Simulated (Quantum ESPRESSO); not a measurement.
## MnAu4: magnetism against biaxial strain

How does biaxial strain change the magnetic state of MnAu4?

Main program and level: Quantum ESPRESSO 7.5; PBE; plane waves with GBRV 1.5 PBE potentials, no spin-orbit coupling.

### Step 1. Set-up

The structure is tetragonal, space group I4/m (No. 87). Conventional cell: a = 6.531 Å, b = 6.531 Å, c = 4.002 Å, α = 90.00°, β = 90.00°, γ = 90.00°. Nearest to Mn lie 12 Au at 2.86 to 2.93 Å. Au has 9 Au at 2.85 to 2.98 Å and 3 Mn at 2.86 to 2.93 Å nearest. Farther neighbours are not listed.

The cell comes from Materials Project 2023-11-01, a database of computed structures, and need not be the stable phase.

### Step 2. Biaxial 0.96, ferro +

Lengths in the Cartesian xy plane scale by the factor; z is kept. Atoms keep their fractional places. Seeded atoms are those given a starting moment.

The input, pw.in:

```
&CONTROL
  calculation = 'scf'
  prefix = 'pwscf'
  outdir = './tmp'
  pseudo_dir = './pseudo'
  disk_io = 'nowf'
  tprnfor = .true.
  tstress = .true.
/
&SYSTEM
  ibrav = 0
  nat = 5
  ntyp = 2
  ecutwfc = 40
  ecutrho = 280
  nbnd = 41
  occupations = 'smearing'
  smearing = 'fd'
  degauss = 0.00367493
  nspin = 2
  starting_magnetization(1) = 0.2333
  starting_magnetization(2) = 0
/
&ELECTRONS
  conv_thr = 1d-08
  electron_maxstep = 150
  mixing_beta = 0.3
/
ATOMIC_SPECIES
Mn     54.9380 mn_pbe_v1.5.uspp.F.UPF
Au    196.9666 au_pbe_v1.uspp.F.UPF
CELL_PARAMETERS bohr
  -5.9236594422    5.9236594422    3.7814528643
   5.9236594422   -5.9236594422    3.7814528643
   5.9236594422    5.9236594422   -3.7814528643
ATOMIC_POSITIONS crystal
Mn      0.0000000000    0.0000000000    0.0000000000
Au      0.6015449600    0.7953882600    0.3969332300
Au      0.7953882600    0.3984550400    0.1938433000
Au      0.2046117400    0.6015449600    0.8061567000
Au      0.3984550400    0.2046117400    0.6030667700
K_POINTS automatic
8 8 8 0 0 0
```

Started as:

```console
$ OMP_NUM_THREADS=1 mpirun -n 4 pw.x -nk 4 -in pw.in > pw.out
```

Log:

```text
Program PWSCF v.7.5 starts

     Message from routine setup:
     using ibrav=0 with symmetry is DISCOURAGED, use correct ibrav instead

     K-points division:     npool     =       4
     Subspace diagonalization in iterative solution of the eigenvalue problem:

     bravais-lattice index     =            0
     lattice parameter (alat)  =       9.1912  a.u.
     unit-cell volume          =     530.7608 (a.u.)^3
     number of atoms/cell      =            5
     number of atomic types    =            2
     number of electrons       =        59.00
     number of Kohn-Sham states=           41
     kinetic-energy cutoff     =      40.0000  Ry
     charge density cutoff     =     280.0000  Ry
     scf convergence threshold =      1.0E-08
     mixing beta               =       0.3000
     number of iterations used =            8  plain     mixing
     Exchange-correlation= SLA  PW   PBE  PBE
                           (   1   4   3   4   0   0   0)

     celldm(1)=   9.191239  celldm(2)=   0.000000  celldm(3)=   0.000000
     celldm(4)=   0.000000  celldm(5)=   0.000000  celldm(6)=   0.000000

     crystal axes: (cart. coord. in units of alat)
               a(1) = (  -0.644490   0.644490   0.411419 )
               a(2) = (   0.644490  -0.644490   0.411419 )
               a(3) = (   0.644490   0.644490  -0.411419 )

     reciprocal axes: (cart. coord. in units 2 pi/alat)
               b(1) = (  0.000000  0.775807  1.215305 )
               b(2) = (  0.775807  0.000000  1.215305 )
               b(3) = (  0.775807  0.775807  0.000000 )

     PseudoPot. # 1 for Mn read from file:
     mn_pbe_v1.5.uspp.F.UPF
     Pseudo is Ultrasoft + core correction, Zval = 15.0

     PseudoPot. # 2 for Au read from file:
     au_pbe_v1.uspp.F.UPF
     Pseudo is Ultrasoft + core correction, Zval = 11.0

     atomic species   valence    mass     pseudopotential
     Mn               15.00    54.93800     Mn( 1.00)
     Au               11.00   196.96660     Au( 1.00)

     Starting magnetic structure
     atomic species   magnetization
     Mn              0.233
     Au              0.000

      8 Sym. Ops., with inversion, found

   Cartesian axes

     site n.     atom                  positions (alat units)
         1        Mn     tau(   1) = (   0.0000000   0.0000000   0.0000000  )
         2        Au     tau(   2) = (   0.3807494   0.1308894   0.4114193  )
         3        Au     tau(   3) = (  -0.1308894   0.3807494   0.4114193  )
         4        Au     tau(   4) = (   0.7753792   0.2637404   0.0000000  )
         5        Au     tau(   5) = (   0.2637403   0.5136004   0.0000000  )

     number of k points=    78  Fermi-Dirac smearing, width (Ry)=  0.0037
                       cart. coord. in units 2pi/alat
        k(    1) = (   0.0000000   0.0000000   0.0000000), wk =   0.0019531
        k(    2) = (   0.0969759   0.0969759   0.0000000), wk =   0.0078125
        k(    3) = (   0.1939519   0.1939519   0.0000000), wk =   0.0078125
        k(    4) = (   0.2909278   0.2909278   0.0000000), wk =   0.0078125
        k(    5) = (  -0.3879037  -0.3879037   0.0000000), wk =   0.0039062
        [... 73 further k-points ...]

     Dense  grid:    42001 G-vectors     FFT dimensions: (  50,  50,  50)

     Smooth grid:    18195 G-vectors     FFT dimensions: (  40,  40,  40)

     Check: negative core charge=   -0.000009
     Generating pointlists ...
     new r_m :   0.2375 (alat units)  2.1825 (a.u.) for type    1
     new r_m :   0.2349 (alat units)  2.1588 (a.u.) for type    2

     Initial potential from superposition of free atoms

     starting charge      58.4994, renormalised to      59.0000
     Starting wfcs are   49 randomized atomic wfcs

     Self-consistent Calculation

     iteration #  1     ecut=    40.00 Ry     beta= 0.30
     Davidson diagonalization with overlap
     ethr =  1.00E-02,  avg # of iterations =  3.3

     total energy              =    -670.39330948 Ry
     estimated scf accuracy    <       2.29900861 Ry

     total magnetization       =     3.16 Bohr mag/cell
     absolute magnetization    =     3.31 Bohr mag/cell

     iteration #  2     ecut=    40.00 Ry     beta= 0.30
     Davidson diagonalization with overlap
     ethr =  3.90E-03,  avg # of iterations =  2.0

     total energy              =    -670.36643118 Ry
     estimated scf accuracy    <       8.64365979 Ry

     total magnetization       =     1.59 Bohr mag/cell
     absolute magnetization    =     1.63 Bohr mag/cell

     [... further iterations left out ...]

     iteration # 13     ecut=    40.00 Ry     beta= 0.30
     Davidson diagonalization with overlap
     ethr =  5.49E-11,  avg # of iterations =  4.5

     negative rho (up, down):  0.000E+00 2.556E-04

     total energy              =    -671.16735428 Ry
     estimated scf accuracy    <       0.00000008 Ry

     total magnetization       =     4.01 Bohr mag/cell
     absolute magnetization    =     4.37 Bohr mag/cell

     iteration # 14     ecut=    40.00 Ry     beta= 0.30
     Davidson diagonalization with overlap
     ethr =  5.49E-11,  avg # of iterations =  2.1

     negative rho (up, down):  0.000E+00 2.556E-04

     Magnetic moment per site  (integrated on atomic sphere of radius R)
     atom   1 (R=0.237)  charge= 13.7026  magn=  3.8679
     atom   2 (R=0.235)  charge=  9.1396  magn=  0.0326
     atom   3 (R=0.235)  charge=  9.1396  magn=  0.0326
     atom   4 (R=0.235)  charge=  9.1396  magn=  0.0326
     atom   5 (R=0.235)  charge=  9.1396  magn=  0.0326

     End of self-consistent calculation

     Number of k-points >= 100: set verbosity='high' to print the bands.

     the Fermi energy is    16.7879 ev

!    total energy              =    -671.16735429 Ry
     estimated scf accuracy    <          6.5E-10 Ry
     smearing contrib. (-TS)   =      -0.00094886 Ry
     internal energy E=F+TS    =    -671.16640543 Ry

     The total energy is F=E-TS. E is the sum of the following terms:
     one-electron contribution =     -62.78928834 Ry
     hartree contribution      =      95.49982765 Ry
     xc contribution           =    -275.96246501 Ry
     ewald contribution        =    -427.91447973 Ry

     total magnetization       =     4.01 Bohr mag/cell
     absolute magnetization    =     4.37 Bohr mag/cell

     convergence has been achieved in  14 iterations

     negative rho (up, down):  0.000E+00 2.556E-04

     Forces acting on atoms (cartesian axes, Ry/au):

     atom    1 type  1   force =    -0.00000000    0.00000000    0.00000000
     atom    2 type  2   force =     0.00353859    0.00271286    0.00000000
     atom    3 type  2   force =    -0.00271286    0.00353859   -0.00000000
     atom    4 type  2   force =     0.00271286   -0.00353859    0.00000000
     atom    5 type  2   force =    -0.00353859   -0.00271286    0.00000000

     Total force =     0.008918     Total SCF correction =     0.000037

     Computing stress (Cartesian axis) and pressure

     negative rho (up, down):  0.000E+00 2.556E-04
          total   stress  (Ry/bohr**3)                   (kbar)     P=      162.02
   0.00115891   0.00000000  -0.00000000          170.48        0.00       -0.00
  -0.00000000   0.00115891  -0.00000000           -0.00      170.48       -0.00
  -0.00000000  -0.00000000   0.00098627           -0.00       -0.00      145.09

=------------------------------------------------------------------------------=
   JOB DONE.
=------------------------------------------------------------------------------=
```

The job ended after 1.9 min (4 MPI ranks of Intel Xeon 6975P-C (Granite Rapids), shared host; peak memory 0.88 GiB; 7.5 min of CPU time).

Spin moment in the atom's sphere by atom:

```
atom  spin moment in the atom's sphere (μB)
 Mn1                                   3.87
 Au2                                   0.03
 Au3                                   0.03
 Au4                                   0.03
 Au5                                   0.03
```

Read from the output:

| Item | Value |
| --- | --- |
| smearing term TS | 0.01291 eV |
| pressure | 16.20 GPa |
| magnetization | 4.009 μB |
| absolute magnetization | 4.372 μB |
| final state | ferromagnetic |

### Step 3. Biaxial 0.96, antiferro q=(0,0,1/2) +-

The wavevector q is in fractions of the reciprocal vectors of the crystal's primitive cell, as the cells of these inputs are built from it; moments change sign between cells as cos(2π q·R).

The input, pw.in:

```
&CONTROL
  calculation = 'scf'
  prefix = 'pwscf'
  outdir = './tmp'
  pseudo_dir = './pseudo'
  disk_io = 'nowf'
  tprnfor = .true.
  tstress = .true.
/
&SYSTEM
  ibrav = 0
  nat = 10
  ntyp = 3
  ecutwfc = 40
  ecutrho = 280
  nbnd = 74
  occupations = 'smearing'
  smearing = 'fd'
  degauss = 0.00367493
  nspin = 2
  starting_magnetization(1) = 0.2333
  starting_magnetization(2) = -0.2333
  starting_magnetization(3) = 0
/
&ELECTRONS
  conv_thr = 2d-08
  electron_maxstep = 150
  mixing_beta = 0.3
/
ATOMIC_SPECIES
Mn1    54.9380 mn_pbe_v1.5.uspp.F.UPF
Mn2    54.9380 mn_pbe_v1.5.uspp.F.UPF
Au    196.9666 au_pbe_v1.uspp.F.UPF
CELL_PARAMETERS bohr
  -5.9236594422    5.9236594422    3.7814528643
   5.9236594422   -5.9236594422    3.7814528643
  11.8473188845   11.8473188845   -7.5629057286
ATOMIC_POSITIONS crystal
Mn1     0.0000000000    0.0000000000    0.0000000000
Mn2     0.0000000000    0.0000000000    0.5000000000
Au      0.6015449600    0.7953882600    0.1984666150
Au      0.6015449600    0.7953882600    0.6984666150
Au      0.7953882600    0.3984550400    0.0969216500
Au      0.7953882600    0.3984550400    0.5969216500
Au      0.2046117400    0.6015449600    0.4030783500
Au      0.2046117400    0.6015449600    0.9030783500
Au      0.3984550400    0.2046117400    0.3015333850
Au      0.3984550400    0.2046117400    0.8015333850
K_POINTS automatic
8 8 4 0 0 0
```

Log:

```text
     [... lines left out ...]
Program PWSCF v.7.5 starts
     [... lines left out ...]
     number of atoms/cell      =           10
     [... lines left out ...]
     number of electrons       =       118.00
     number of Kohn-Sham states=           74
     kinetic-energy cutoff     =      40.0000  Ry
     charge density cutoff     =     280.0000  Ry
     scf convergence threshold =      2.0E-08
     [... lines left out ...]
      4 Sym. Ops., with inversion, found
     [... lines left out ...]
     number of k points=    78  Fermi-Dirac smearing, width (Ry)=  0.0037
     [... lines left out ...]
     iteration # 15     ecut=    40.00 Ry     beta= 0.30
     [... lines left out ...]
     Magnetic moment per site  (integrated on atomic sphere of radius R)
     atom   1 (R=0.237)  charge= 13.6946  magn=  3.9146
     atom   2 (R=0.237)  charge= 13.6947  magn= -3.9146
     atom   3 (R=0.235)  charge=  9.1411  magn=  0.0159
     atom   4 (R=0.235)  charge=  9.1411  magn= -0.0159
     atom   5 (R=0.235)  charge=  9.1423  magn=  0.0508
     atom   6 (R=0.235)  charge=  9.1423  magn= -0.0508
     atom   7 (R=0.235)  charge=  9.1423  magn= -0.0508
     atom   8 (R=0.235)  charge=  9.1423  magn=  0.0508
     atom   9 (R=0.235)  charge=  9.1411  magn= -0.0159
     atom  10 (R=0.235)  charge=  9.1411  magn=  0.0159
     [... lines left out ...]
     the Fermi energy is    16.8585 ev
!    total energy              =   -1342.31881504 Ry
     estimated scf accuracy    <          7.1E-09 Ry
     smearing contrib. (-TS)   =      -0.00242897 Ry
     [... lines left out ...]
     total magnetization       =    -0.00 Bohr mag/cell
     absolute magnetization    =     8.75 Bohr mag/cell
     convergence has been achieved in  15 iterations
     [... lines left out ...]
     Total force =     0.013377     Total SCF correction =     0.000199
     [... lines left out ...]
          total   stress  (Ry/bohr**3)                   (kbar)     P=      170.01
     [... lines left out ...]
```

Run time: 7.2 min. Hardware: 4 MPI ranks; peak memory 1.8 GiB; 29 min of CPU time.

Spin moment in the atom's sphere by atom:

```
atom  spin moment in the atom's sphere (μB)
 Mn1                                   3.91
 Mn2                                  -3.91
 Au3                                   0.02
 Au4                                  -0.02
 Au5                                   0.05
 Au6                                  -0.05
 Au7                                  -0.05
 Au8                                   0.05
 Au9                                  -0.02
Au10                                   0.02
```

Numbers from this step:

* smearing term TS: 0.03305 eV
* pressure: 17.00 GPa
* magnetization: 0 μB
* absolute magnetization: 8.753 μB
* final state: antiferromagnetic

(Continued in part 2 of 2.)

[Logs and program files are shortened in this print: banners, set-up blocks, solver, clock and traceback lines can be left out without a mark of their own.]

[Logs are printed without paths, hosts, clocks, repeated set-up lines and the standing remarks that a program may print on its own settings, such as how far it seeks lower states.]

[Hosts, paths, dates, database ids (printed as entryN), source tags and the programs' standing remarks are cut or masked in the printed files.]

[Where a cell is said to come from a database of computed structures, the database is the Materials Project.]
